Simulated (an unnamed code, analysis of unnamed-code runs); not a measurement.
# Formation energy and levels of the complex V_O-V_O (F2 centre) in Al2O3 (R-3c)

Wanted: the transition levels of a complex in Al2O3 (R-3c), from a cell of 80 host atoms with 2 O taken out.

Program: the unnamed code. Level of theory: place-levels on LDA runs: charge-transition levels and formation energies with image-charge correction and potential alignment at the atomic sites. Results are calculated unless marked as measured.

**What experiment says.**

“Multi-petahertz electron interference in Cr:Al2O3 solid-state material” (2018, pmc:5906618) quotes from earlier work for Al2O3, alpha (corundum) (high-purity reference sample): band gap (optical band gap of host from absorption) 8.7 eV [literature value quoted for a high-purity sample; optical absorption edge, temperature …].

## Step 1: Set-up

The cell holds 78 atoms: 32 Al and 46 O. Cell: a = 10.183 Å, b = 10.183 Å, c = 10.183 Å, α = 55.3°, β = 55.3°, γ = 55.3°. It derives from Al2O3 (space group R-3c). Nearest the centre at fractional (0.451, 0.299, 0.875): Al12 at 1.50 Å, Al10 at 1.50 Å, O38 at 2.17 Å, Al51 at 2.29 Å, Al43 at 2.29 Å, O56 at 2.34 Å, O17 at 2.34 Å, O58 at 2.56 Å.

Coordinates:

```xyz
78
Lattice="4.7292 2.7304 8.5944 -4.7292 2.7304 8.5944 0.0000 -5.4609 8.5944" Properties=species:S:1:pos:R:3 pbc="T T T"
Al    0.0000    0.0000   10.9839
Al    0.0000    0.0000    4.5382
Al    0.0000    0.0000    8.3534
Al    0.0000    0.0000    1.9076
O    -0.9181    1.3652    7.5201
O    -0.7232   -1.4777    7.5201
O     1.6414    0.1125    7.5201
O     0.9181   -1.3652    5.3715
O    -1.6414   -0.1125    5.3715
Al    0.0000   -2.7304   15.2811
Al    0.0000   -2.7304    8.8354
Al    0.0000   -2.7304   12.6506
Al    0.0000   -2.7304    6.2048
O    -0.9181   -1.3652   11.8173
O     0.7232   -1.2527    9.6687
O    -0.7232   -4.2082   11.8173
O     1.6414   -2.6179   11.8173
O     0.9181   -4.0956    9.6687
O    -1.6414   -2.8430    9.6687
Al   -2.3646    1.3652   15.2811
Al   -2.3646    1.3652    8.8354
Al   -2.3646    1.3652   12.6506
Al   -2.3646    1.3652    6.2048
O    -3.2828    2.7304   11.8173
O    -1.6414    2.8430    9.6687
O    -3.0879   -0.1125   11.8173
O    -0.7232    1.4777   11.8173
O    -1.4465    0.0000    9.6687
O    -4.0060    1.2527    9.6687
Al   -2.3646   -1.3652   19.5783
Al   -2.3646   -1.3652   13.1325
Al   -2.3646   -1.3652   16.9478
Al   -2.3646   -1.3652   10.5020
O    -3.2828    0.0000   16.1145
O    -1.6414    0.1125   13.9659
O    -3.0879   -2.8430   16.1145
O    -0.7232   -1.2527   16.1145
O    -1.4465   -2.7304   13.9659
O    -4.0060   -1.4777   13.9659
Al    2.3646    1.3652   15.2811
Al    2.3646    1.3652    8.8354
Al    2.3646    1.3652   12.6506
Al    2.3646    1.3652    6.2048
O     1.4465    2.7304   11.8173
O     3.0879    2.8430    9.6687
O     1.6414   -0.1125   11.8173
O     4.0060    1.4777   11.8173
O     3.2828    0.0000    9.6687
O     0.7232    1.2527    9.6687
Al    2.3646   -1.3652   19.5783
Al    2.3646   -1.3652   13.1325
Al    2.3646   -1.3652   16.9478
Al    2.3646   -1.3652   10.5020
O     1.4465    0.0000   16.1145
O     3.0879    0.1125   13.9659
O     1.6414   -2.8430   16.1145
O     4.0060   -1.2527   16.1145
O     3.2828   -2.7304   13.9659
Al    0.0000    2.7304   19.5783
Al    0.0000    2.7304   13.1325
Al    0.0000    2.7304   16.9478
Al    0.0000    2.7304   10.5020
O    -0.9181    4.0956   16.1145
O     0.7232    4.2082   13.9659
O    -0.7232    1.2527   16.1145
O     1.6414    2.8430   16.1145
O     0.9181    1.3652   13.9659
O    -1.6414    2.6179   13.9659
Al    0.0000    0.0000   23.8755
Al    0.0000    0.0000   17.4297
Al    0.0000    0.0000   21.2450
Al    0.0000    0.0000   14.7992
O    -0.9181    1.3652   20.4117
O     0.7232    1.4777   18.2631
O    -0.7232   -1.4777   20.4117
O     1.6414    0.1125   20.4117
O     0.9181   -1.3652   18.2631
O    -1.6414   -0.1125   18.2631
```

The host's dielectric constants go in as inputs: (3.26, 3.26, 3.22) for the electrons alone, (9.13, 9.13, 11.02) with the ions, computed on the host (DFPT, PBEsol, on the LDA cell), and a cell off the functional's own equilibrium shifts the ionic part.

The cell's shortest repeat is 9.5 Å.

## Step 2: The runs of each charge state

Levels follow from differences of total energies between charge states, each relaxed by itself.

Each atom starts 0.05 Å or so off its site in a random direction: a symmetric start keeps its symmetry, and would miss off-centre moves and Jahn–Teller distortions. Forces are taken at the zone centre alone. The cell holds 1 electron fewer than the neutral one, with a uniform background that keeps it neutral on the whole. The electron count is odd, so at least one spin is unpaired; this run locks the moment at 1 μB.

The sampling was tested on the host first: at the k-points planned (1x1x1 Gamma-centred) its energy lies 0.006 eV an atom from the dense-mesh value, under the bound of 0.02 eV set for this test; that bounds the host's error, not the defect's.

One of the inputs; charge, spin and start change from state to state.

The input, qp1_M1.relax_smeared/input.yaml:

```yaml
crystal:
  lattice:
    - [2.3646225, 1.36521545, 4.29719609]
    - [-2.3646225, 1.36521545, 4.29719609]
    - [0.0, -2.73043086, 4.2971961]
  atoms:
    - { symbol: Al, position: [0.85202445, 0.85202445, 0.85202445] }
    - { symbol: Al, position: [0.35202445, 0.35202445, 0.35202445] }
    - { symbol: Al, position: [0.64797555, 0.64797555, 0.64797555] }
    - { symbol: Al, position: [0.14797555, 0.14797555, 0.14797555] }
    - { symbol: O, position: [0.5558589, 0.9441411, 0.25] }
    - { symbol: O, position: [0.75, 0.4441411, 0.0558589] }
    - { symbol: O, position: [0.25, 0.5558589, 0.9441411] }
    - { symbol: O, position: [0.9441411, 0.25, 0.5558589] }
    - { symbol: O, position: [0.4441411, 0.0558589, 0.75] }
    - { symbol: O, position: [0.0558589, 0.75, 0.4441411] }
  supercell: [2, 2, 2]
  defects: [{ vacancy: 59 }, { vacancy: 5 }]
total_charge: 1
basis:
  ecutwfc: 420
  xc_grid: 2
hamiltonian:
  xc: lda
kpoints:
  mp_grid: { grid: [1, 1, 1] }
magnetization:
  spin_polarized: true
  initial_magnetization: 1
  spin_locking: { lock_magnetization: hard }
scf:
  occupations: { method: fermi_dirac, width: 0.01 }
  max_iter: 60
output:
  forces: true
  charged_corrections:
    epsilon: [3.26, 3.26, 3.22]
    static_epsilon: [9.13, 9.13, 11.02]
    defect_position: [0.451464, 0.298536, 0.875]
relax:
  f_tol: 0.01
  max_steps: 80
  random_displacement: { amplitude: 0.05, seed: 6578 }
checkpoint:
  write: "../qp1_M1.relax_smeared.run"
  compress: false
  write_wavefunctions: true
  write_every: 100000
```

Launch:

```console
dft run input.yaml --threads 4 --pin off --max-ram 14131MiB --backend cpu --events-out ev --progress --plain --runs-dir out
```

The run of this state that the levels use, under LDA:

The input, qp1_M1.point/input.yaml:

```yaml
crystal:
  checkpoint: "../qp1_M1.relax_smeared.run"
  host: checkpoint
total_charge: 1
basis:
  ecutwfc: 420
  xc_grid: 2
hamiltonian:
  xc: lda
kpoints:
  mp_grid: { grid: [1, 1, 1] }
magnetization:
  spin_polarized: true
  initial_magnetization: 1
  spin_locking: { lock_magnetization: hard }
scf:
  occupations: { method: fermi_dirac, width: 0.01 }
  max_iter: 60
output:
  forces: true
  eigenvalues: true
  charged_corrections:
    epsilon: [3.26, 3.26, 3.22]
    static_epsilon: [9.13, 9.13, 11.02]
    defect_position: [0.451464, 0.298536, 0.875]
  eigenstates: { localisation: true }
  populations: true
  efg: {}
checkpoint:
  write: "../qp1_M1.point.run"
  compress: false
  write_wavefunctions: false
  write_every: 100000
```

Relaxations under LDA at the zone centre alone; times on 4 threads of Arm Neoverse V1, shared host:

| charge | moment (μB) | occupations | outcome | steps | largest displacement against the far atoms (Å) | time |
| --- | --- | --- | --- | --- | --- | --- |
| 0 | 0 | fermi-dirac | converged | 6 | 0.10 | 24 s |
| 0 | 2 | fermi-dirac | converged | 7 | 0.07 | 53 s |
| +1 | 1 | fermi-dirac | converged | 6 | 0.08 | 42 s |
| +2 | 0 | fermi-dirac | converged | 6 | 0.20 | 23 s |

Single points under LDA at the zone centre alone; times on 4 threads of Arm Neoverse V1, shared host:

```
charge  moment (μB)  occupations    outcome   time
     0            0  fermi-dirac  converged  7.2 s
     0            2  fermi-dirac  converged   22 s
    +1            1  fermi-dirac  converged   21 s
    +2            0  fermi-dirac  converged    7 s
```

Distances (Å) from the ideal centre to the nearest atoms after relaxation with LDA:

| charge | moment (μB) | 1. | 2. | 3. | 4. | 5. | 6. |
| --- | --- | --- | --- | --- | --- | --- | --- |
| 0 | 0 | Al 1.49 | Al 1.50 | O 2.16 | Al 2.21 | Al 2.21 | O 2.32 |
| 0 | 2 | Al 1.48 | Al 1.49 | O 2.21 | Al 2.23 | Al 2.23 | O 2.34 |
| +1 | 1 | Al 1.54 | Al 1.54 | O 2.15 | Al 2.29 | Al 2.30 | O 2.32 |
| +2 | 0 | Al 1.58 | Al 1.59 | O 2.12 | O 2.32 | O 2.32 | Al 2.37 |

## Step 3: Placing the levels, LDA

A charged cell interacts with its images and the background, and its potential has another zero than the host's. place-levels removes the first by a point-charge model, screened by the static dielectric constant since the ions have relaxed around the charge, and the second by comparing potentials at atoms far from the defect.

The host is a run of the defect-free crystal in the same cutoffs, grids and k-points, so that basis and sampling errors cancel in part in the differences. The host is run in a cell of 10 atoms on a matching mesh. Its band edges are searched through the zone by a band path, so the gap is smaller than, or equal to, that on the mesh. Chemical potentials are energies per atom of O (O2 molecule), run with the same functional and cutoff.

The input, levels.point.yaml:

```yaml
host:
  run: host.point.run
states: [q0.point.run, q0_M2.point.run, qp1_M1.point.run, qp2.point.run]
geometry_from:
  q0.point.run: q0.relax_smeared.run
  q0_M2.point.run: q0_M2.relax_smeared.run
  qp1_M1.point.run: qp1_M1.relax_smeared.run
  qp2.point.run: qp2.relax_smeared.run
  host.point.run: host.relax.run
chemical_potentials:
  O:
    energy: -552.351713
    dataset: "<sha256 of the dataset>"
epsilon: [3.26, 3.26, 3.22]
static_epsilon: [9.13, 9.13, 11.02]
vertical:
  - { from: qp1_M1.point.run, to: qp1_M1.point_neutral.run }
  - { from: qp2.point.run, to: qp2.point_neutral.run }
```

Launch:

```console
dft place-levels levels.point.yaml -- --threads 4 --pin off --max-ram 14131MiB
```

Numbers of over 12 decimals in the logs are rounded to 6 here.

What it wrote:

```text
[... repeated set-up lines and file paths are left out, and long positions are rounded to six places ...]
(+2/+1) 2.699 eV above the valence edge, 3.723 eV under the conduction edge
(+1/0) 3.051 eV above the valence edge, 3.371 eV under the conduction edge
formation energy of charge +2: +8.835 eV with the Fermi level at the valence edge
formation energy of charge +1: +11.534 eV with the Fermi level at the valence edge
formation energy of charge 0: +14.585 eV with the Fermi level at the valence edge
vertical +1 to 0: no energy, since no alignment is typed
  the change from vertical[0].from (qp1_M1.point.run) to vertical[0].to (qp1_M1.point_neutral.run): by its potential at epsilon [3.26, 3.26, 3.22] it stands at 0.454 0.296 0.875, with an rms radius of about 2.5 Å (1.1 1.1 1.9 Å across the planes of the cell's [...]
vertical +2 to 0: no energy, since no alignment is typed
  the change from vertical[1].from (qp2.point.run) to vertical[1].to (qp2.point_neutral.run): by its potential at epsilon [3.26, 3.26, 3.22] it stands at 0.456 0.294 0.875, with an rms radius of about 2.6 Å (1.1 1.1 2.0 Å across the planes of the cell's [...]
  edges by lda, gap 6.422 eV; the host is sampled to repeats of 9.46 Å
  the defect's cells are sampled to repeats of 9.46 Å, like sampling
  charge +2: -42100.2220 eV with its correction of +0.347 eV, at epsilon [9.13, 9.13, 11.02], aligned at sites: -0.3163 eV, mean over 26 atomic sites at or beyond 4.73 Å from the defect at [0.4515, 0.2985, 0.8750], with +0.000000 for the charge's moments and [...]
  charge +1: -42089.8419 eV with its correction of -0.037 eV, at epsilon [9.13, 9.13, 11.02], aligned at sites: -0.2819 eV, mean over 26 atomic sites at or beyond 4.73 Å from the defect at [0.4515, 0.2985, 0.8750], with +0.000000 for the charge's moments and [...]
  charge 0: +0.000 eV for its dipole among its images, +0.000 omitted
  charge 0: states[1] (q0_M2.point.run) stands 2.648 eV higher, with a moment of 2.00 μB against 0.00
  of states[3] (qp2.point.run): it parts from the run at its places by a charge that spreads by about 2 Å along one vector (1.4 Å or more is wide), by its potential at epsilon [3.26, 3.26, 3.22], taken for that of held ions (one typed too small widens it), [...]
  of states[2] (qp1_M1.point.run): it parts from the run at its places by a charge that spreads by about 1.9 Å along one vector (1.4 Å or more is wide), by its potential at epsilon [3.26, 3.26, 3.22], taken for that of held ions (one typed too small widens [...]
  of states[0] (q0.point.run): its only k-point is the zone centre, where a defect's energies can be off by tenths of an eV or more: see "From the zone centre to a mesh" in the quickstart
  of states[1] (q0_M2.point.run): its only k-point is the zone centre, where a defect's energies can be off by tenths of an eV or more: see "From the zone centre to a mesh" in the quickstart; [...]
  of vertical[0].from (qp1_M1.point.run): its only k-point is the zone centre, where a defect's energies can be off by tenths of an eV or more: see "From the zone centre to a mesh" in the quickstart; [...]
  of vertical[0].to (qp1_M1.point_neutral.run): its only k-point is the zone centre, where a defect's energies can be off by tenths of an eV or more: see "From the zone centre to a mesh" in the quickstart
  of vertical[1].from (qp2.point.run): its only k-point is the zone centre, where a defect's energies can be off by tenths of an eV or more: see "From the zone centre to a mesh" in the quickstart; [...]
  of vertical[1].to (qp2.point_neutral.run): its only k-point is the zone centre, where a defect's energies can be off by tenths of an eV or more: see "From the zone centre to a mesh" in the quickstart; [...]
```

It took 0.4 s on 4 threads of Arm Neoverse V1, shared host.

Levels between the charges placed, in eV above the valence top:

|  | gap (eV) | (+2/+1) | (+1/0) |
| --- | --- | --- | --- |
| LDA | 6.42 | 2.70 | 3.05 |

Corrections by state:

```csv
charge,moment (μB),image terms and alignment (eV),band filling (eV),ε used,"over the lowest of its charge, as the program ranks them, band filling apart (eV)"
+2,0.0,0.347,-,"principal values (9.13, 9.13, 11.02)",0.000
+1,1.0,-0.037,-,"principal values (9.13, 9.13, 11.02)",0.000
0,0.0,0.000,-,-,0.000
0,2.0,0.000,-,-,2.648
```

The charged structures listed were also run neutral, and place-levels reads from each pair, by the potential or the spins, how wide the charge is by which they differ; that can be the carrier of either run.

```
charge  rms radius (Å)  spread where it is widest against the cell (Å)  wide from (Å)  reading
    +2             2.6                                            1.98           1.35     wide
    +1             2.5                                            1.94           1.35     wide
```

The neutral runs of these pairs need not share the spin of the lowest neutral state, and very wide values only mean spread over the cell.

From the program's caveats on the states, each cut to its opening words:

- charge +2: it parts from the run at its places by a charge that spreads by about 2 Å along one vector (1.4 Å or more is wide), by its potential at epsilon [3.26, 3.26, [...]
- charge +2, +1 (1 μB), 0, 0 (2 μB): its only k-point is the zone centre, where a defect's energies can be off by tenths of an eV or more
- charge +2: its displacements don't fall off away from the defect: farther atoms stand 0.014 Å off the host's places
- charge +1 (1 μB): it parts from the run at its places by a charge that spreads by about 1.9 Å along one vector (1.4 Å or more is wide), by its potential at epsilon [3.26, 3.26, [...]
- charge 0 (2 μB): its moments are held at its close (magnetization.spin_locking), by a field of 1.106 eV a Bohr magneton, and its energy and levels are of the state that this [...]

The host's formation energy from the elements is -3.421 eV per atom; it sets how far the chemical potentials can move.

Limit set by the element alone; other compounds of these elements are not counted. Chemical potentials from the elements' reference states: Al 0.00 eV, O -5.70 eV. Formation energies (Al-rich), with the Fermi level at the valence top and at the conduction bottom (gap 6.42 eV):

| charge | at valence top (eV) | at conduction bottom (eV) | correction included (eV) |
| --- | --- | --- | --- |
| +2 | -2.57 | 10.27 | 0.35 |
| +1 | 0.13 | 6.55 | -0.04 |
| 0 | 3.18 | 3.18 | 0.00 |

(Fermi level (eV), lowest formation energy (eV)): (0.00, -2.57), (0.58, -1.40), (1.17, -0.24), (1.75, 0.93), (2.33, 2.10), (2.92, 3.05), (3.51, 3.18), (4.09, 3.18), (4.67, 3.18), (5.26, 3.18), (5.84, 3.18), (6.42, 3.18)

Limit set by the element alone; other compounds of these elements are not counted. Chemical potentials from the elements' reference states: O 0.00 eV, Al -8.55 eV. Formation energy by charge state (O-rich; gap 6.42 eV):

| charge | at valence top (eV) | at conduction bottom (eV) | correction included (eV) |
| --- | --- | --- | --- |
| +2 | 8.83 | 21.68 | 0.35 |
| +1 | 11.53 | 17.96 | -0.04 |
| 0 | 14.59 | 14.59 | 0.00 |

(Fermi level (eV), lowest formation energy (eV)): (0.00, 8.83), (0.58, 10.00), (1.17, 11.17), (1.75, 12.33), (2.33, 13.50), (2.92, 14.45), (3.51, 14.59), (4.09, 14.59), (4.67, 14.59), (5.26, 14.59), (5.84, 14.59), (6.42, 14.59)

## Step 4: Outcome

```yaml
gap_of_the_host: 6.42 eV (LDA)
level_plus_2_plus_1: 2.70 eV above the valence top
level_plus_1_over_0: 3.05 eV above the valence top
lowest_of_the_charges_placed_just_above_the_valence_top_0p02_ev: +2
lowest_of_the_charges_placed_just_below_the_conduction_bottom_0p02_ev: 0
lowest_formation_energy_at_mid_gap_of_the_charges_run_al_rich: 3.18 eV
lowest_formation_energy_at_mid_gap_of_the_charges_run_o_rich: 14.59 eV
```

**Reading.** Of the charges placed (0, +1 and +2), the lowest changes at 2.70 eV (+2/+1) and 3.05 eV (+1/0) above the valence top, in a gap of 6.42 eV. Charges above +2 and below 0 were not placed, so these runs say nothing of levels that involve them. States placed: +2 at 0 μB; +1 at 1 μB; 0 at 0 μB and 2 μB. Other spin states or structures, where not listed, weren't placed. What this leaves open: sampling at the zone centre alone can move energies of charged and open-shell states by tenths of an eV or more in cells of this size; LDA makes the gap too small and tends to spread out bound carriers; where a gas molecule sets a chemical potential or the host's formation energy, its binding is uncorrected.

Computed beside measured:

| quantity | measured | LDA |
| --- | --- | --- |
| band gap (least gap of the host; the measured gap is an optical one, which needn't be the least gap) (eV) | 8.7 | 6.42 (-2.28 eV) |

Measured values from pmc:5906618 (2018).

**Verdict.** The band gap is off by -2.28 eV: a clear miss. Local and semilocal functionals usually give gaps below the measured ones. An optical gap can lie under the band gap by the exciton's binding. Zero-point and thermal motion shift the measured gap.

[Logs are printed without paths, hosts, clocks, repeated set-up lines and the standing remarks that a program may print on its own settings, such as how far it seeks lower states.]

[Hosts, paths, dates, database ids (printed as entryN), source tags and the programs' standing remarks are cut or masked in the printed files.]

[Where a table of states has a column of steps, it counts the stored structures, which are thinned; the runs took as many ionic steps or more.]

[A defect's name tells the site on which it was built; relaxed atoms can leave that site.]

[For some hosts the program warned that the k-mesh of the response run may be too coarse for force constants and the static dielectric constant; such warnings are not shown here.]
